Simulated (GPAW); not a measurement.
**AlP: what the settings do to the optical spectrum**

Settings are changed, step by step, from a base run on AlP. The cell comes from an older database entry, whose edges can differ from later determinations, mostly by under a per cent.

Main program and level: GPAW 26.7.0; DFT, PBE, plane-wave PAW (GPAW data sets), scalar-relativistic, RPA, optical limit.

The database entry behind the starting cell differs from later determinations by our own check (0.1 to 0.3 % short, probably kX units), so it need not match the best structure at ambient conditions.

## Step 1: The structure

Symmetry: F-43m, No. 216, cubic system. The conventional cell has a = 5.451 Å, b = 5.451 Å, c = 5.451 Å, α = 90.00°, β = 90.00°, γ = 90.00°. Nearest to P lie 4 Al at 2.36 Å. Al has 4 P at 2.36 Å nearest. Farther neighbours are not listed.

## Step 2: Ground state

First the ground state: is it a metal or has it a gap?

This step: DFT, PBE, plane-wave PAW (GPAW data sets), scalar-relativistic, ground state (GPAW 26.7.0).

gs.py

```python
from ase import Atoms
from ase.dft.bandgap import bandgap
from gpaw import GPAW, PW, FermiDirac

atoms = Atoms(['P', 'Al'],
              cell=[[0.000000000000, 2.725500000000, 2.725500000000],
                    [2.725500000000, 0.000000000000, 2.725500000000],
                    [2.725500000000, 2.725500000000, 0.000000000000]],
              scaled_positions=[[0.750000000000, 0.750000000000, 0.750000000000],
                                [0.000000000000, 0.000000000000, 0.000000000000]],
              pbc=[True, True, True])
atoms.calc = GPAW(mode=PW(500), xc='PBE', kpts={'size': (7, 7, 7), 'gamma': True},
                  occupations=FermiDirac(0.05), maxiter=150, txt='gs.txt')
print('energy (eV)', atoms.get_potential_energy())
print('Fermi level (eV)', atoms.calc.get_fermi_level())
print('valence electrons', atoms.calc.get_number_of_electrons())
print('gap (eV)', bandgap(atoms.calc, output=None)[0])
print('direct gap (eV)', bandgap(atoms.calc, direct=True, output=None)[0])
atoms.calc.write('gs.gpw')
```

On the command line:

```
$ OMP_NUM_THREADS=1 python gs.py
```

Numbers of over 12 decimals in the logs are rounded to 6 here.

The log of the run:

```text
__  _  _
 | _ |_)|_||  |
 |__||  | ||/\| - 26.7.0

Versions:
  Python: 3.12.14
  ASE:    3.29.0
  Numpy:  2.5.5
  Scipy:  1.18.1
  Libxc:  7.0.0

Input parameters:
  mode=PW(ecut=500.0),
  kpts=MonkhorstPack(size=(7, 7, 7), gamma=True),
  maxiter=150,
  occupations=Occupations(name='fermi-dirac', width=0.05, fixmagmom=False),
  xc=XC(name='PBE')

Diagonalizing LCAO Hamiltonian
Converting LCAO to pw mode

[...]
|          6 |         8.862 |     0.000 |
|          7 |         8.862 |     0.000 |

Gap: 1.696 eV
Transition (v -> c):
  (s=0, k=0, n=3, [0.00, 0.00, 0.00]) -> (s=0, k=16, n=4, [0.43, 0.43, 0.00])
Direct/indirect transitions are different
Direct gap: 3.343 eV
Transition at: (s=0, k=0, n=3, [0.00, 0.00, 0.00])

--- standard output ---
energy (eV) -10.323186
Fermi level (eV) 5.133052
valence electrons 8.0
gap (eV) 1.696117
direct gap (eV) 3.343276
[key lines of the parts left out:]
Converged in 8 steps
Free energy:     -10.323186
dipole moment: (-6.402293, -6.402293, -6.402293)  # |e|*Ang
```

It took 4.2 s on 1 thread of Intel Xeon Platinum 8488C (Sapphire Rapids), shared host; peak memory 0.13 GiB.

This step gave:

| Item | Value |
| --- | --- |
| energy | -10.32 eV |
| Fermi energy | 5.133 eV |
| gap on the k-mesh | 1.696 eV |
| direct gap on the mesh | 3.343 eV |
| electrons | 8 |

There is a gap, 1.70 eV on this mesh (points off the mesh can give less), so no carriers' term is needed.

## Step 3: Bands for the response

At the fixed density, many empty bands are solved on the mesh of the response, since the spectrum sums over them.

This step: DFT, PBE, plane-wave PAW (GPAW data sets), scalar-relativistic, bands at fixed density (GPAW 26.7.0).

nscf.py

```python
from ase.dft.bandgap import bandgap
from gpaw import GPAW, FermiDirac

calc = GPAW('gs.gpw').fixed_density(kpts={'size': (11, 11, 11), 'gamma': True}, nbands=31, convergence={'bands': 25},
                                    occupations=FermiDirac(0.001), txt='nscf.txt')
print('gap (eV)', bandgap(calc, output=None)[0])
print('direct gap (eV)', bandgap(calc, direct=True, output=None)[0])
print('top band over the Fermi level (eV)', min(calc.get_eigenvalues(kpt=k)[24] for k in range(len(calc.get_ibz_k_points()))) - calc.get_fermi_level())
calc.write('full.gpw', mode='all')
```

On the command line:

```
$ OMP_NUM_THREADS=1 python nscf.py
```

The log of the run:

```text
Diagonalizing LCAO Hamiltonian
Converting LCAO to pw mode
convergence criteria:
- Maximum integral of absolute [eigenst]ate change: 4e-08 eV^2 / valence electron
maximum number of iterations: 150

SCF iterations
|iter     |      energy | eigst |  dens |
|iter:   1||             | +3.43 |       |
|iter:   2||             | +1.68 |       |
|iter:   3||             | -0.48 |       |
[...]
|iter:   7||             | -5.89 |       |
|iter:   8||             | -6.90 |       |
|iter:   9||             | -7.61c|       |
SCF steps: 9
  __  _  _
 | _ |_)|_||  |
 |__||  | ||/\| - 26.7.0

Versions:
  Python: 3.12.14
  ASE:    3.29.0
  Numpy:  2.5.5
  Scipy:  1.18.1
  Libxc:  7.0.0

Input parameters:
  mode=PW(ecut=500.0),
  convergence={'bands': 25},
  gpts=array([20, 20, 20]),
  kpts=MonkhorstPack(size=(11, 11, 11), gamma=True),
  maxiter=150,
  nbands=31,
  occupations=Occupations(name='fermi-dirac', width=0.001, fixmagmom=False),
  parallel={},
  xc=XC(name='PBE')

--- standard output ---
gap (eV) 1.619547
direct gap (eV) 3.343276
top band over the Fermi level (eV) 27.584211
```

Wall time 15 s (1 thread); peak memory 0.18 GiB.

Read-outs, printed or worked out from the files:

| Item | Value |
| --- | --- |
| gap on the k-mesh | 1.620 eV |

## Step 4: Dielectric function, RPA

Transitions between filled and empty bands, summed over the zone, give the optical response, so mesh, band count and broadening shape it.

The induced potential is part of this response.

This step: DFT, PBE, plane-wave PAW (GPAW data sets), scalar-relativistic, RPA, optical limit (GPAW 26.7.0).

df.py

```python
from gpaw.response.df import DielectricFunction

df = DielectricFunction('full.gpw', frequencies={'type': 'nonlinear', 'domega0': 0.03, 'omega2': 8},
                        ecut=50,
                        eta=0.15,
                        nbands=25,
                        txt='df.txt')
for direction in ['x']:
    df.get_dielectric_function(xc='RPA', direction=direction, filename=f'df_{direction}.csv')
```

On the command line:

```
$ OMP_NUM_THREADS=1 python df.py
```

The log of the run:

```text
Using integrator: PointIntegrator
NonLinearFrequencyDescriptor(from 0.000 to 44.193 eV, 449 points)
Nonperiodic BCs:  [False False False]
Using integrator: PointIntegrator
NonLinearFrequencyDescriptor(from 0.000 to 44.193 eV, 449 points)
Nonperiodic BCs:  [False False False]

Calculating chi0 body with:
    Ground state adapter containing:
    Number of spins: 1
    Number of kpoints: 1331
    Number of irreducible kpoints: 56
    Number of completely occupied states: 4
    Number of partially occupied states: 4

    Linear response parametrization:
    q_c: [0.0, 0.0, 0.0]
[...]
Calculating chi0 optical extensions with:
    Ground state adapter containing:
    Number of spins: 1
    Number of kpoints: 1331
    Number of irreducible kpoints: 56
    Number of completely occupied states: 4
    Number of partially occupied states: 4

    Linear response parametrization:
    Number of frequency points: 449
    Planewave cutoff: 50.0
    Number of bands: 25
    Number of planewaves: 27
    Broadening (eta): 0.15
Integrating chi0 head and wings.

Symmetries of q_c:
    Direct symmetries (Uq -> q): 24
    Indirect symmetries (TUq -> q): 24
In total 48 allowed symmetries.

56 groups of equivalent kpoints. 95.792637% reduction.

Integral kind: spectral function wings
```

The job ended after 3.4 s (1 thread; peak memory 0.21 GiB).

Read-outs, printed or worked out from the files:

```
electronic dielectric constant ε∞, mean over x, y and z (by symmetry where fewer were run) : 7.623
main peak of Im epsilon, first axis                                                        : 4.516 eV
```

Values under the direct gap are tails of Lorentzian lines. Table of Im ε, E ∥ x by photon energy; read off at these points:

photon energy (eV), Im ε, E ∥ x and a bar:
```
     0.00        0.0 
     0.50        0.0 
     1.00        0.1 
     1.50        0.2 
     2.00        0.3 
     2.50        0.4 #
     3.00        0.9 #
     3.50        3.8 #####
     4.00       11.8 #################
     4.50       20.8 ##############################
     5.00       15.8 #######################
     5.50       12.1 ##################
     5.66       14.1 ####################
     6.00        7.9 ###########
     6.50        6.8 ##########
     7.00        4.5 #######
     7.50        4.5 #######
     8.00        4.0 ######
     8.50        2.6 ####
     9.00        2.3 ###
     9.50        2.1 ###
    10.00        1.6 ##
    10.50        1.6 ##
    11.00        1.1 ##
    11.50        0.9 #
    12.00        0.9 #
    12.50        0.7 #
    13.00        0.5 #
    13.50        0.4 #
```

The most distinct maxima of the Im ε, E ∥ x lie at 4.52 and 5.66 eV, the highest at 4.52 eV. 

## Step 5: Scissors of 0.4 eV

A scissors shift moves all empty bands up rigidly, as a cheap stand-in for the quasiparticle correction.

df.py, as its differences from that of step 4:

```diff
@@ -6,2 +6,3 @@
                         nbands=25,
+                        eshift=0.4,
                         txt='df.txt')
```

On the command line:

```
$ OMP_NUM_THREADS=1 python df.py
```

The log of the run:

```text
Using integrator: PointIntegrator
NonLinearFrequencyDescriptor(from 0.000 to 44.193 eV, 449 points)
Nonperiodic BCs:  [False False False]
Using integrator: PointIntegrator
NonLinearFrequencyDescriptor(from 0.000 to 44.193 eV, 449 points)
Nonperiodic BCs:  [False False False]

Calculating chi0 body with:
    Ground state adapter containing:
    Number of spins: 1
    Number of kpoints: 1331
    Number of irreducible kpoints: 56
    Number of completely occupied states: 4
    Number of partially occupied states: 4

    Linear response parametrization:
    q_c: [0.0, 0.0, 0.0]
[...]
Calculating chi0 optical extensions with:
    Ground state adapter containing:
    Number of spins: 1
    Number of kpoints: 1331
    Number of irreducible kpoints: 56
    Number of completely occupied states: 4
    Number of partially occupied states: 4

    Linear response parametrization:
    Number of frequency points: 449
    Planewave cutoff: 50.0
    Number of bands: 25
    Number of planewaves: 27
    Broadening (eta): 0.15
Integrating chi0 head and wings.

Symmetries of q_c:
    Direct symmetries (Uq -> q): 24
    Indirect symmetries (TUq -> q): 24
In total 48 allowed symmetries.

56 groups of equivalent kpoints. 95.792637% reduction.

Integral kind: spectral function wings
```

Elapsed: 3.4 s, on 1 thread; peak memory 0.21 GiB.

Numbers from this step:

| Quantity | Value |
| --- | --- |
| electronic dielectric constant ε∞, mean over x, y and z (by symmetry where fewer were run) | 7.162 |
| main peak of Im epsilon, first axis | 4.917 eV |

The runs together. The Im ε by photon energy; read off at these points:

```
photon energy (eV)  base run  scissors of 0.4 eV
              0.00         0                   0
              0.50    0.0415              0.0323
              1.00    0.0894              0.0688
              1.50     0.153               0.115
              2.00     0.252               0.181
              2.50     0.437               0.289
              3.00     0.921               0.504
              3.50      3.77                1.14
              4.00      11.8                5.60
              4.50      20.8                15.1
              4.93      16.8                20.9
              5.00      15.8                19.7
              5.50      12.1                14.4
              5.66      14.1                13.0
              6.00      7.88                13.7
              6.50      6.81                7.09
              7.00      4.54                5.91
              7.50      4.55                4.55
              8.00      4.05                4.22
              8.50      2.55                3.54
              9.00      2.25                2.41
              9.50      2.08                2.29
             10.00      1.65                1.66
             10.50      1.58                1.76
             11.00      1.08                1.41
             11.50     0.858                1.07
             12.00     0.886               0.834
             12.50     0.683               0.804
             13.00     0.500               0.695
             13.50     0.439               0.505
```

ε∞ goes from 7.62 to 7.16 and the main peak goes from 4.52 to 4.92 eV, at about the same cost with the bands' step included (this step alone took 3.4 s, against 3.4 s).

## Step 6: Scissors of 0.8 eV

df.py, as its differences from that of step 5:

```diff
@@ -6,3 +6,3 @@
                         nbands=25,
-                        eshift=0.4,
+                        eshift=0.8,
                         txt='df.txt')
```

On the command line:

```
$ OMP_NUM_THREADS=1 python df.py
```

The log of the run:

```text
Using integrator: PointIntegrator
NonLinearFrequencyDescriptor(from 0.000 to 44.193 eV, 449 points)
Nonperiodic BCs:  [False False False]
Using integrator: PointIntegrator
NonLinearFrequencyDescriptor(from 0.000 to 44.193 eV, 449 points)
Nonperiodic BCs:  [False False False]

Calculating chi0 body with:
    Ground state adapter containing:
    Number of spins: 1
    Number of kpoints: 1331
    Number of irreducible kpoints: 56
    Number of completely occupied states: 4
    Number of partially occupied states: 4

    Linear response parametrization:
    q_c: [0.0, 0.0, 0.0]
[...]
Calculating chi0 optical extensions with:
    Ground state adapter containing:
    Number of spins: 1
    Number of kpoints: 1331
    Number of irreducible kpoints: 56
    Number of completely occupied states: 4
    Number of partially occupied states: 4

    Linear response parametrization:
    Number of frequency points: 449
    Planewave cutoff: 50.0
    Number of bands: 25
    Number of planewaves: 27
    Broadening (eta): 0.15
Integrating chi0 head and wings.

Symmetries of q_c:
    Direct symmetries (Uq -> q): 24
    Indirect symmetries (TUq -> q): 24
In total 48 allowed symmetries.

56 groups of equivalent kpoints. 95.792637% reduction.

Integral kind: spectral function wings
```

Wall time 3.3 s (1 thread); peak memory 0.22 GiB.

Read-outs, printed or worked out from the files:

- electronic dielectric constant ε∞, mean over x, y and z (by symmetry where fewer were run): 6.763
- main peak of Im epsilon, first axis: 5.316 eV

The runs together. The Im ε by photon energy; read off at these points:

```csv
photon energy (eV),base run,scissors of 0.8 eV
0.00,0,0
0.50,0.0415,0.0257
1.00,0.0894,0.0542
1.50,0.153,0.0890
2.00,0.252,0.136
2.50,0.437,0.206
3.00,0.921,0.327
3.50,3.77,0.581
4.00,11.8,1.48
4.50,20.8,7.35
5.00,15.8,17.5
5.32,12.3,20.9
5.50,12.1,17.4
5.66,14.1,17.1
6.00,7.88,13.6
6.50,6.81,13.9
7.00,4.54,6.78
7.50,4.55,5.01
8.00,4.05,4.46
8.50,2.55,4.12
9.00,2.25,3.03
9.50,2.08,2.20
10.00,1.65,2.40
10.50,1.58,1.46
11.00,1.08,1.89
11.50,0.858,1.25
12.00,0.886,1.11
12.50,0.683,0.855
13.00,0.500,0.734
13.50,0.439,0.663
```

ε∞ goes from 7.62 to 6.76 and the main peak goes from 4.52 to 5.32 eV, at about the same cost with the bands' step included (this step alone took 3.3 s, against 3.4 s).

## Step 7: Scissors of 1.2 eV

The gap is opened by hand; the transitions move up and the static response falls.

df.py, as its differences from that of step 6:

```diff
@@ -6,3 +6,3 @@
                         nbands=25,
-                        eshift=0.8,
+                        eshift=1.2,
                         txt='df.txt')
```

On the command line:

```
$ OMP_NUM_THREADS=1 python df.py
```

The log of the run:

```text
Using integrator: PointIntegrator
NonLinearFrequencyDescriptor(from 0.000 to 44.193 eV, 449 points)
Nonperiodic BCs:  [False False False]
Using integrator: PointIntegrator
NonLinearFrequencyDescriptor(from 0.000 to 44.193 eV, 449 points)
Nonperiodic BCs:  [False False False]

Calculating chi0 body with:
    Ground state adapter containing:
    Number of spins: 1
    Number of kpoints: 1331
    Number of irreducible kpoints: 56
    Number of completely occupied states: 4
    Number of partially occupied states: 4

    Linear response parametrization:
    q_c: [0.0, 0.0, 0.0]
[...]
Calculating chi0 optical extensions with:
    Ground state adapter containing:
    Number of spins: 1
    Number of kpoints: 1331
    Number of irreducible kpoints: 56
    Number of completely occupied states: 4
    Number of partially occupied states: 4

    Linear response parametrization:
    Number of frequency points: 449
    Planewave cutoff: 50.0
    Number of bands: 25
    Number of planewaves: 27
    Broadening (eta): 0.15
Integrating chi0 head and wings.

Symmetries of q_c:
    Direct symmetries (Uq -> q): 24
    Indirect symmetries (TUq -> q): 24
In total 48 allowed symmetries.

56 groups of equivalent kpoints. 95.792637% reduction.

Integral kind: spectral function wings
```

Elapsed: 3.5 s, on 1 thread; peak memory 0.22 GiB.

This step gave:

| Quantity | Value |
| --- | --- |
| electronic dielectric constant ε∞, mean over x, y and z (by symmetry where fewer were run) | 6.417 |
| main peak of Im epsilon, first axis | 5.716 eV |

The runs together. Table of Im ε by photon energy; read off at these points:

| photon energy (eV) | base run | scissors of 1.2 eV |
| --- | --- | --- |
| 0.00 | 0 | 0 |
| 0.50 | 0.0415 | 0.0209 |
| 1.00 | 0.0894 | 0.0436 |
| 1.50 | 0.153 | 0.0706 |
| 2.00 | 0.252 | 0.105 |
| 2.50 | 0.437 | 0.155 |
| 3.00 | 0.921 | 0.231 |
| 3.50 | 3.77 | 0.368 |
| 4.00 | 11.8 | 0.675 |
| 4.50 | 20.8 | 1.97 |
| 5.00 | 15.8 | 8.69 |
| 5.50 | 12.1 | 18.6 |
| 5.66 | 14.1 | 20.4 |
| 5.71 | 13.7 | 20.9 |
| 6.00 | 7.88 | 16.8 |
| 6.50 | 6.81 | 12.6 |
| 7.00 | 4.54 | 11.8 |
| 7.50 | 4.55 | 6.83 |
| 8.00 | 4.05 | 4.73 |
| 8.50 | 2.55 | 4.63 |
| 9.00 | 2.25 | 4.16 |
| 9.50 | 2.08 | 2.81 |
| 10.00 | 1.65 | 2.09 |
| 10.50 | 1.58 | 2.52 |
| 11.00 | 1.08 | 1.47 |
| 11.50 | 0.858 | 1.96 |
| 12.00 | 0.886 | 1.15 |
| 12.50 | 0.683 | 1.11 |
| 13.00 | 0.500 | 0.890 |
| 13.50 | 0.439 | 0.735 |

ε∞ goes from 7.62 to 6.42 and the main peak goes from 4.52 to 5.72 eV, at about the same cost with the bands' step included (this step alone took 3.5 s, against 3.4 s).

(Continued in part 2 of 2.)

[Machine, clock and banner lines and Python warnings are left out of the logs.]

[Logs are printed without paths, hosts, clocks, repeated set-up lines and the standing remarks that a program may print on its own settings, such as how far it seeks lower states.]

[Hosts, paths, dates, database ids (printed as entryN), source tags and the programs' standing remarks are cut or masked in the printed files.]
